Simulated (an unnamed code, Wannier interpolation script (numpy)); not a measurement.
# W: cost and accuracy of the Hall conductivities, part 2 of 2

Aim: repeat the whole chain for W with tighter settings, and see what each step buys.

unnamed code; PBE, plane waves, spinors with spin–orbit coupling; Wannier interpolation.

So far, spin Hall conductivity: step 4 (interpolation on dense meshes) -784; step 7 (sums over the zone) -817.

## Step 8: SCF on spinors, the unnamed code

Level of this step: PBE plane-wave DFT on spinors with spin-orbit coupling, PAW potentials (unnamed code).

The chain is run anew with the self-consistent mesh, the Wannier mesh and the top of the frozen window raised together, so their effects aren't told apart.

File input.yaml:

```yaml
crystal:
  lattice:
    - [-1.582345, 1.582345, 1.582345]
    - [1.582345, -1.582345, 1.582345]
    - [1.582345, 1.582345, -1.582345]
  atoms:
    - { symbol: W, position: [0.0, 0.0, 0.0] }
kpoints:
  mp_grid: { grid: [12, 12, 12] }
  band_path:
    path:
      - [0.0, 0.0, 0.0]
      - [0.5, -0.5, 0.5]
      - [0.0, 0.0, 0.5]
      - [0.0, 0.0, 0.0]
      - [0.25, 0.25, 0.25]
      - [0.5, -0.5, 0.5]
    npoints: 15
scf:
  occupations: { method: fermi_dirac, width: 0.05 }
  n_extra_bands: 14
  max_iter: 120
hamiltonian:
  xc: pbe
magnetization:
  noncollinear: true
  spin_orbit: true
output:
  write_bands: true
  eigenvalues: true
checkpoint:
  write: ck
```

Command:

```
dft run input.yaml --threads 2 --pin off --max-ram 5120MiB --backend cpu --events-out ev --progress --plain --runs-dir out
```

Numbers of over 12 decimals in the logs are rounded to 6 here.

Log:

```text
[...]
Crystal: 1 atoms, lattice volume = 15.848 Å³
Basis set: ecut = 420 eV, 321 PW (Γ)
Bands: 28, of which v1, the nominal top of the filled ones, is band 14 counted from 1 (13 counted from 0)
Symmetry: 48 space group operations + 48 with time reversal
[...]
k-points: 72 of 1728
Projection manifold: j_resolved (fully-relativistic pseudo-atomic orbitals)
[...]
k-point 0: bands = [... 10 lower, 21.2140, 21.2140, 21.2140, 21.2140, 21.7259, 21.7259, 24.9599, 24.9599, ... 10 higher]
  k-point 1: bands = [... 10 lower, 21.0890, 21.0890, 21.2733, 21.2733, 21.8619, 21.8619, 24.6555, 24.6555, ... 10 higher]
  k-point 2: bands = [... 10 lower, 20.6546, 20.6546, 21.0467, 21.0467, 22.7138, 22.7138, 24.2433, 24.2433, ... 10 higher]
  k-point 71: bands = [... 10 lower, 16.7944, 16.7944, 27.5899, 27.5899, 27.5899, 27.5899, 28.3158, 28.3158, ... 10 higher]
[key lines of the parts left out:]
SCF converged after 7 iterations
Magnetization: |M| = 0.0000 μB,  M = (+0.0000, +0.0000, +0.0000) μB
Free energy (F): -10409.487933 eV
Fermi energy:    22.550458 eV
```

The job ended after 4.3 s (2 threads of Arm Neoverse V1, shared host; peak memory 0.34 GiB; 8.4 s of CPU time).

This step gave:

```
Fermi energy : 22.55 eV
```

The run, held to time reversal, converged; its Fermi energy lies at 22.55 eV on this program's zero.

Against the run before, the free energy moves by 5.5 meV an atom.

## Step 9: Wannier functions

The Wannier step is made anew for this run.

Trial orbitals: W 6s, W 6p and W 5d (18 spinor functions). The windows are counted from the Fermi energy of the run before: outer to 39.4 eV above it, frozen to 4.0 eV.

input.yaml, the sections that differ from step 8:

```yaml
kpoints:
  mp_grid: { grid: [12, 12, 12] }
checkpoint:
  read: ck
output:
  wannier:
    kmesh: [8, 8, 8]
    projections:
      - { species: W, l: s, shell: 6 }
      - { species: W, l: p, shell: 6 }
      - { species: W, l: d, shell: 5 }
    seedname: w
    disentanglement: { window: [12.87, 61.98], frozen_window: [12.87, 26.55] }
# crystal, scf, hamiltonian, magnetization: as in step 8
```

Log:

```text
[...]
Crystal: 1 atoms, lattice volume = 15.848 Å³
Basis set: ecut = 420 eV, 321 PW (Γ)
Bands: 28, of which v1, the nominal top of the filled ones, is band 14 counted from 1 (13 counted from 0)
Symmetry: 48 space group operations + 48 with time reversal
[...]
k-points: 72 of 1728
Projection manifold: j_resolved (fully-relativistic pseudo-atomic orbitals)
[...]
k-point 0: bands = [... 10 lower, 21.2140, 21.2140, 21.2140, 21.2140, 21.7259, 21.7259, 24.9599, 24.9599, ... 10 higher]
  k-point 1: bands = [... 10 lower, 21.0890, 21.0890, 21.2733, 21.2733, 21.8619, 21.8619, 24.6555, 24.6555, ... 10 higher]
  k-point 2: bands = [... 10 lower, 20.6546, 20.6546, 21.0467, 21.0467, 22.7138, 22.7138, 24.2433, 24.2433, ... 10 higher]
  k-point 71: bands = [... 10 lower, 16.7944, 16.7944, 27.5899, 27.5899, 27.5899, 27.5899, 28.3158, 28.3158, ... 10 higher]
[key lines of the parts left out:]
SCF converged after 2 iterations
Magnetization: |M| = 0.0000 μB,  M = (+0.0000, +0.0000, +0.0000) μB
Free energy (F): -10409.487933 eV
Fermi energy:    22.550454 eV
```

Wall time 23 s (2 threads); peak memory 1.2 GiB; 39 s of CPU time.

The run warns that some states missed the solver's threshold; the test on the path below shows whether that reached the model.

The run wrote the overlaps, projections and energies for the next step.

## Step 10: Interpolation on dense meshes

The script again builds its own model from the overlaps and sums it.

File berry.in:

```
seed = w
model = projections
fermi_energy = 22.55046
temperature = 100
threads = 2
electrons = 6
meshes = 32 32 32  72 72 72  112 112 112
reduce_mesh = true
outer_window = 12.87 59.06
frozen_window = 12.87 26.55
subspace_iterations = 15
spread_steps = 150
start = atomic
l_leaves_out = 2  # p shells of the metals
broadening = 0.1
bands_file = bands.tsv
path = 0 0 0  0.5 -0.5 0.5  0 -0 0.5  0 0 0  0.25 0.25 0.25  0.5 -0.5 0.5
check_window = 1.5
```

Command:

```
python berry.py berry.in
```

Log:

```text
Wannier interpolation of Berry-phase quantities

 bands 44, functions 18, k-points 512 (8 8 8), neighbours 12
 states in the outer window: 26 to 34; frozen: 4 to 12
 subspace: Omega_I = 18.5099 A^2 after 15 iterations; least singular value of the projections 4.83e-02; spread descent 17 steps; share on the trial orbitals 0.9912
 total spread 30.2035 A^2
   n      centre (A)                     spread (A^2)
   1    0.0000    0.0000    0.0000     1.9688
   2    0.0000    0.0000    0.0000     1.9688
   3    0.0000    0.0000    0.0000     2.5757
   4    0.0000    0.0000    0.0000     2.5757
   5    0.0000    0.0000    0.0000     2.5758
   6    0.0000    0.0000    0.0000     2.5758
[...]
sums are averaged over 96 operations of the point group (48 with time reversal)
 Fermi level of the model for 6 electrons at 100 K: 22.6514 eV (+101 meV from the typed one)

 bands on the path within 1.5 eV of the Fermi level: miss against the run's own, r.m.s. 3.2 meV, largest 10 meV (308 levels)
 model ready after 17 s

 anomalous Hall conductivity at the Fermi level (S/cm)
   mesh            T = 0: yz          zx          xy    |  T: yz          zx          xy       seconds   points summed
   32   32   32          0.0         0.0         0.0  |         0.0         0.0         0.0       9.5     32768
   72   72   72          0.0         0.0         0.0  |         0.0         0.0         0.0       5.4     17920
  112  112  112          0.0         0.0         0.0  |         0.0         0.0         0.0      15.1     53248
 mesh 32 32 32: spin Hall z:xy x:yz y:zx    -826.7    -826.7    -826.7; orbital    4424.7    4424.7    4424.7; Nernst   0.000   0.000   0.000
 mesh 72 72 72: spin Hall z:xy x:yz y:zx    -828.0    -828.0    -828.0; orbital    4425.3    4425.3    4425.3; Nernst   0.000   0.000   0.000
 mesh 112 112 112: spin Hall z:xy x:yz y:zx    -823.3    -823.3    -823.3; orbital    4426.1    4426.1    4426.1; Nernst   0.000   0.000   0.000
 largest part removed by the averaging on the shifted mesh 32 32 32 (noise of model and mesh): ahc 0, shc 6, ohc 30

 at the Fermi level, T = 100 K: states below 5.999, density of states 0.370 /eV a cell
[...]
plasma energies xx yy zz (eV):    6.956    6.956    6.956
[...]
spin Hall conductivity ((hbar/e) S/cm); rows current, columns field
   x         0.0        0.0        0.0
             0.0        0.0     -823.3
             0.0      823.3        0.0
   y         0.0        0.0      823.3
             0.0        0.0        0.0
          -823.3        0.0        0.0
   z         0.0     -823.3        0.0
           823.3        0.0        0.0
             0.0        0.0        0.0
 orbital (atom-centred) Hall conductivity ((hbar/e) S/cm); rows current, columns field
   x         0.0        0.0        0.0
             0.0        0.0     4426.1
             0.0    -4426.1        0.0
   y         0.0        0.0    -4426.1
             0.0        0.0        0.0
          4426.1        0.0        0.0
   z         0.0     4426.1        0.0
         -4426.1        0.0        0.0
             0.0        0.0        0.0
[...]
done after 47 s
```

Elapsed: 47 s, on 2 threads; peak memory 0.92 GiB; 79 s of CPU time.

Counting electrons on the dense mesh moves the Fermi energy by +101 meV from the typed one; the mesh and smearing of the self-consistent run and the miss of the model all enter. All sums of the script use the moved value.

The model follows the run's bands within 1.5 eV of the Fermi energy to 3.2 meV r.m.s. and 10 meV at worst, inside the 50 and 400 meV that were set as limits.

On the meshes from coarse to fine the spin Hall component z:xy at 100 K reads -827, -828 and -823 (hbar/e) S/cm. The last step changes it by under 1 %, so at the Fermi energy the sum has settled for this model.

## Step 11: Side by side

| run | spin Hall conductivity ((hbar/e) S/cm) | miss along the path near the Fermi energy, r.m.s. (eV) | core-minutes |
| --- | --- | --- | --- |
| 420 eV, SCF 8×8×8, Wannier 5×5×5 | -784 | 0.0468 | 1.4 |
| 420 eV, SCF 9×9×9, Wannier 6×6×6 | -817 | 0.0117 | 1.8 |
| 420 eV, SCF 12×12×12, Wannier 8×8×8 | -823 | 0.00322 | 2.5 |

The runs together, line z:xy. The spin Hall conductivity, z:xy by shift of the Fermi energy, zero at the neutral filling; values in (hbar/e) S/cm:

```
shift of the Fermi energy (eV)  420 eV, SCF 8×8×8, Wannier 5×5×5  420 eV, SCF 9×9×9, Wannier 6×6×6  420 eV, SCF 12×12×12, Wannier 8×8×8
                         -1.50                              -622                              -564                                 -563
                         -1.40                              -762                              -710                                 -711
                         -1.30                              -846                              -815                                 -812
                         -1.20                              -927                              -902                                 -904
                         -1.10                              -993                              -969                                 -974
                         -1.00                             -1053                             -1030                                -1037
                         -0.90                             -1097                             -1083                                -1090
                         -0.80                             -1100                             -1098                                -1109
                         -0.65                             -1046                             -1050                                -1065
                         -0.55                             -1009                             -1016                                -1029
                         -0.45                              -972                              -982                                 -997
                         -0.35                              -932                              -947                                 -959
                         -0.25                              -893                              -909                                 -923
                         -0.15                              -848                              -873                                 -886
                         -0.05                              -808                              -835                                 -846
                          0.00                              -784                              -817                                 -823
                          0.05                              -764                              -800                                 -806
                          0.15                              -716                              -766                                 -767
                          0.25                              -661                              -721                                 -710
                          0.35                              -599                              -659                                 -639
                          0.45                              -546                              -598                                 -577
                          0.55                              -505                              -546                                 -524
                          0.65                              -467                              -498                                 -480
                          0.80                              -424                              -446                                 -424
                          0.90                              -396                              -416                                 -395
                          1.00                              -378                              -392                                 -364
                          1.10                              -360                              -365                                 -347
                          1.20                              -344                              -350                                 -325
                          1.30                              -328                              -330                                 -309
                          1.40                              -313                              -313                                 -289
                          1.50                              -289                              -289                                 -274
```

## Step 12: Outcome

```
spin Hall conductivity z:xy, 420 eV, SCF 8×8×8, Wannier 5×5×5    : -784 (hbar/e) S/cm
spin Hall conductivity z:xy, 420 eV, SCF 9×9×9, Wannier 6×6×6    : -817 (hbar/e) S/cm
spin Hall conductivity z:xy, 420 eV, SCF 12×12×12, Wannier 8×8×8 : -823 (hbar/e) S/cm
```

From the first to the last of the runs compared the spin Hall conductivity goes from -784 to -823 (hbar/e) S/cm, at 1.7 times the cost; the last two runs agree within 1 %. The key l_leaves_out is set in some of the runs alone, so the orbital Hall values in their logs rest on different operators. Only the intrinsic part is computed; wherever there are carriers, scattering adds side-jump and skew parts of either sign.

[Logs and program files are shortened in this print: banners, set-up blocks, solver, clock and traceback lines can be left out without a mark of their own.]

[Logs are printed without paths, hosts, clocks, repeated set-up lines and the standing remarks that a program may print on its own settings, such as how far it seeks lower states.]

[Hosts, paths, dates, database ids (printed as entryN), source tags and the programs' standing remarks are cut or masked in the printed files.]

[Where a cell is said to come from a database of computed structures, the database is the Materials Project.]

[Lattice constants of own cells that a recipe calls measured were typed without a cited source.]
